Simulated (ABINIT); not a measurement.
# Quasiparticle gap of KI (Pm-3m) in ABINIT, part 3 of 3

Aim: the G0W0 gap of KI (Pm-3m) on LDA, step by step.

ABINIT 10.8.3; LDA and many-body steps on it, plane waves. Known limits of the many-body steps: not at the basis limit; no spin-orbit coupling; coarse k mesh.

So far. Step 4 (Empty states on the mesh, 2×2×2 mesh, 66 bands): On this mesh the gap is 2.984 eV. Step 5 (Screening, 2×2×2 mesh, 60 bands, screening to 106.1 eV): Local fields lower ε∞ by 16 %. On a Γ-centred mesh this coarse the value itself is usually too large, while a short band sum pulls it down.

## 6. Self-energy, 2×2×2 mesh, 60 bands, screening to 106.1 eV

The self-energy is evaluated for the states that the input lists, and the levels follow from it, in one-shot runs by the linearised quasiparticle equation.

This step: G0W0 on LDA, plane waves, norm-conserving pseudopotentials.

The input, run.abi:

```
acell 3*1.0 Angstrom
rprim 
  4.291196660000 0.000000000000 0.000000000000
  0.000000000000 4.291196660000 0.000000000000
  0.000000000000 0.000000000000 4.291196660000
ntypat 2
znucl 19 53
natom 2
typat 1 2
xred 
  0.000000000000 0.000000000000 0.000000000000
  0.500000000000 0.500000000000 0.500000000000
pp_dirpath "pseudos"
pseudos "K.upf, I.upf"
ecut 32
ngkpt 2 2 2
nshiftk 1
shiftk 0 0 0
kptopt 1
chksymbreak 0
istwfk *1
occopt 1
irdwfk 1
optdriver 4
nband 60
gwcalctyp 0
ecutsigx 32
symsigma 1
nkptgw 2
kptgw 
  0.5000000000 0.5000000000 0.0000000000
  0.0000000000 0.0000000000 0.0000000000
bdgw 
  6 10
  6 11
ecuteps 3.9
irdscr 1
ppmodel 1
indata_prefix "in"
outdata_prefix "out"
tmpdata_prefix "tmp"
```

Run with:

```bash
> OMP_NUM_THREADS=1 mpirun -n 4 abinit run.abi > log
```

Numbers of over 12 decimals in the logs are rounded to 6 here.

Log:

```text
.Version 10.8.3 of ABINIT. v10.8.2 released Aug 2026.

 Symmetries : space group Pm -3 m (#221); Bravais cP (primitive cubic)
[... echo of the input left out ...]
== DATASET  1 ==================================================================
-   mpi_nproc: 4, omp_nthreads: 1 (-1 if OMP is not activated)

--- !DatasetInfo
iteration_state: {dtset: 1, }
dimensions: {natom: 2, nkpt: 4, mband: 60, nsppol: 1, nspinor: 1, nspden: 1, mpw: 4636, }
cutoff_energies: {ecut:  32.0, pawecutdg:  -1.0, }
electrons: {nelect:   1.60000000E+01, charge:   0.00000000E+00, occopt:   1.00000000E+00, tsmear:   1.00000000E-02, }

 SIGMA: Calculation of the GW corrections

 Based on a program developped by R.W. Godby, V. Olevano, G. Onida, and L. Reining.
 Incorporated in ABINIT by V. Olevano, G.-M. Rignanese, and M. Torrent.
.Using double precision arithmetic ; gwpc =  8

[... cell and pseudopotentials left out ...]
--------------------------------------------------------------------------------

 ==== K-mesh for the wavefunctions ====
 Number of points in the irreducible wedge :     4
[... list of points left out ...]
 Together with 48 symmetry operations and time-reversal symmetry
 yields     8 points in the full Brillouin Zone.

 ==== Q-mesh for screening function ====
 Number of points in the irreducible wedge :     4
[... list of points left out ...]
 Together with 48 symmetry operations and time-reversal symmetry
 yields     8 points in the full Brillouin Zone.

 vcoul_init : cutoff-mode = AUXILIARY_FUNCTION
 q-points for optical limit:   1
     1)      0.000010    0.000020    0.000030
 setmesh: FFT mesh size selected  =    45x   45x   45
          total number of points  =        91125

 Number of electrons calculated from density =   16.0000; Expected =   16.0000
 average of density, n =  0.030005
 r_s =    1.9964
 omega_plasma =   16.7090 [eV]

 === KS Band Gaps ===
  >>>> For spin  1
   Minimum direct gap =   3.3522 [eV], located at k-point      :   0.0000  0.0000  0.0000
   Fundamental gap    =   2.9838 [eV], Top of valence bands at :   0.5000  0.5000  0.0000
                                       Bottom of conduction at :   0.0000  0.0000  0.0000
 SIGMA fundamental parameters:
 PLASMON POLE MODEL  1
 number of plane-waves for SigmaX                 4625
 number of plane-waves for SigmaC and W            179
 number of plane-waves for wavefunctions          4625
 number of bands                                    60
 number of independent spin polarizations            1
 number of spinorial components                      1
 number of k-points in IBZ                           4
 number of q-points in IBZ                           4
 number of symmetry operations                      48
 number of k-points in BZ                            8
 number of q-points in BZ                            8
 number of frequencies for dSigma/dE                 9
 frequency step for dSigma/dE [eV]                0.25
 number of omega for Sigma on real axis              0
 max omega for Sigma on real axis  [eV]           0.00
 zcut for avoiding poles [eV]                     0.10

 EPSILON^-1 parameters (SCR file):
 dimension of the eps^-1 matrix on file            179
 dimension of the eps^-1 matrix used               179
 number of plane-waves for wavefunctions          4625
 number of bands                                    60
 number of q-points in IBZ                           4
 number of frequencies                               2
 number of real frequencies                          1
 number of imag frequencies                          1

 matrix elements of self-energy operator (all in [eV])

 Perturbative Calculation

--- !SelfEnergy_ee
iteration_state: {dtset: 1, }
kpoint     : [   0.500,    0.500,    0.000, ]
spin       : 1
KS_gap     :    3.663
QP_gap     :    5.498
Delta_QP_KS:    1.836
data: !SigmaeeData |
     Band     E0 <VxcDFT>   SigX SigC(E0)      Z dSigC/dE  Sig(E)    E-E0       E
        6  -0.429 -10.326 -13.514   1.982   0.809  -0.237 -11.301  -0.975  -1.404
        7  -0.429 -10.326 -13.514   1.982   0.809  -0.237 -11.301  -0.975  -1.404
        8   1.313 -11.349 -14.380   2.032   0.803  -0.245 -12.151  -0.803   0.510
        9   4.976  -7.412  -3.047  -3.124   0.832  -0.201  -6.379   1.033   6.009
       10   6.804  -8.569  -3.617  -3.192   0.829  -0.206  -7.109   1.460   8.264

--- !SelfEnergy_ee
iteration_state: {dtset: 1, }
kpoint     : [   0.000,    0.000,    0.000, ]
spin       : 1
KS_gap     :    3.352
QP_gap     :    5.262
Delta_QP_KS:    1.909
data: !SigmaeeData |
     Band     E0 <VxcDFT>   SigX SigC(E0)      Z dSigC/dE  Sig(E)    E-E0       E
        6   0.944 -11.106 -14.169   2.013   0.803  -0.246 -11.949  -0.843   0.101
        7   0.944 -11.106 -14.169   2.013   0.803  -0.246 -11.949  -0.843   0.101
        8   0.944 -11.106 -14.169   2.013   0.803  -0.246 -11.949  -0.843   0.101
        9   4.297  -7.545  -3.043  -3.221   0.833  -0.201  -6.479   1.066   5.363
       10   5.876  -7.801  -3.166  -3.139   0.832  -0.203  -6.558   1.244   7.119
       11   5.876  -7.801  -3.166  -3.139   0.832  -0.203  -6.558   1.244   7.119

== END DATASET(S) ==============================================================
================================================================================

 -outvars: echo values of variables after computation  --------
           etotal      0.0000000000E+00
            nband          60
             nkpt           4
          spgroup         221
 [... the other variables as echoed above ...]

 Calculation completed.
```

It took 6.5 s on 4 MPI ranks of Arm Neoverse N1, shared host; peak memory 0.55 GiB.

Numbers from this step:

```yaml
g0w0_gap_on_the_points_computed: 4.853 eV
starting_gap_on_the_mesh: 2.984 eV
k_of_the_valence_top: 0.5, 0.5, 0
k_of_the_conduction_bottom: 0, 0, 0
z_at_the_valence_top: 0.803
z_at_the_conduction_bottom: 0.833
least_direct_g0w0_gap_on_the_computed_points: 5.262 eV
```

The gap on the mesh goes from 2.98 eV to 4.85 eV, a correction of +1.87 eV.

Limits: finite bands, cutoff and mesh; no spin-orbit coupling; coarse k mesh. v1 is the top filled band, c1 the lowest empty one. The levels before and after the correction (eV, zero at the valence-band top of each column):

|  | conduction bottom | valence top |
| --- | --- | --- |
| Kohn-Sham | 2.98 | 0.00 |
| G0W0 | 4.85 | 0.00 |

|  | level | energy (eV) |
| --- | --- | --- |
| Kohn-Sham | (0.5 0.5 0) v3-v2 | -1.742 |
| Kohn-Sham | (0.5 0.5 0) v1 | 0.000 |
| Kohn-Sham | (0.5 0.5 0) c1 | 3.663 |
| Kohn-Sham | (0.5 0.5 0) c2 | 5.491 |
| Kohn-Sham | Γ v3-v1 | -0.368 |
| Kohn-Sham | Γ c1 | 2.984 |
| Kohn-Sham | Γ c2-c3 | 4.563 |
| G0W0 | (0.5 0.5 0) v3-v2 | -1.914 |
| G0W0 | (0.5 0.5 0) v1 | 0.000 |
| G0W0 | (0.5 0.5 0) c1 | 5.499 |
| G0W0 | (0.5 0.5 0) c2 | 7.754 |
| G0W0 | Γ v3-v1 | -0.409 |
| G0W0 | Γ c1 | 4.853 |
| G0W0 | Γ c2-c3 | 6.609 |

## 7. Where the time went

Times are wall times on 4 MPI ranks of Arm Neoverse N1, shared host, good to a factor of about two.

| step | time | share | memory (GiB) |
| --- | --- | --- | --- |
| ground state | 19 s | 22 % | 0.32 |
| bands along the symmetry lines | 38 s | 45 % | 0.31 |
| empty states on the mesh | 14 s | 17 % | 0.28 |
| screening | 5.9 s | 7 % | 0.36 |
| self-energy | 6.5 s | 8 % | 0.55 |

## 8. What came out

```yaml
lda_gap: 2.98 eV, indirect
g0w0_gap_on_the_mesh: 4.85 eV
gw_settings: 2×2×2 mesh, 60 bands, screening to 106.1 eV, Godby-Needs plasmon pole
known_limits: not at the basis limit; no spin-orbit coupling; coarse k mesh
```

**Reading.** G0W0 moves the gap on the mesh from 2.98 eV to 4.85 eV (+1.87 eV), with Z of 0.80 and 0.83 at the edges. Local fields lower the RPA ε∞ on this mesh from 5.75 to 4.80; a Γ-centred mesh this coarse tends to raise both, most where the direct gap is narrow, while a short band sum lowers them. Only 2 of the mesh's irreducible points were corrected, so a valley elsewhere could overtake. The dearest step here is «bands along the symmetry lines». Bands and cutoff are finite, so the gap is not at the basis limit. The miss can reach some tenths of an eV and take either sign; the mesh is an error of its own. In the G0W0 run levels were corrected at 2 k points alone, so a gap called «on the mesh» is the least over those, and an edge elsewhere would be missed. The 2×2×2 mesh is coarse for this cell, which bears on the long-range parts of exchange and screening. The many-body steps are scalar-relativistic: spin-orbit coupling is not in them.

[Paths, hosts, dates, memory and timing lines, banners, echoed tables and standing remarks are left out of the program output.]

[Logs are printed without paths, hosts, clocks, repeated set-up lines and the standing remarks that a program may print on its own settings, such as how far it seeks lower states.]

[Runs of the session that timed out or met a known fault of the program may be left out.]

[Hosts, paths, dates, database ids (printed as entryN), source tags and the programs' standing remarks are cut or masked in the printed files.]

[G0W0 gaps are taken among the corrected bands and points alone; a level outside them can change the order at an edge.]

[Where the unnamed code stands beside ABINIT at settings called matched, ABINIT's density can come from a denser mesh and the files from another edition; pairs whose starting gaps differed by over 0.03 eV were left out, so agreement reads better than it is.]
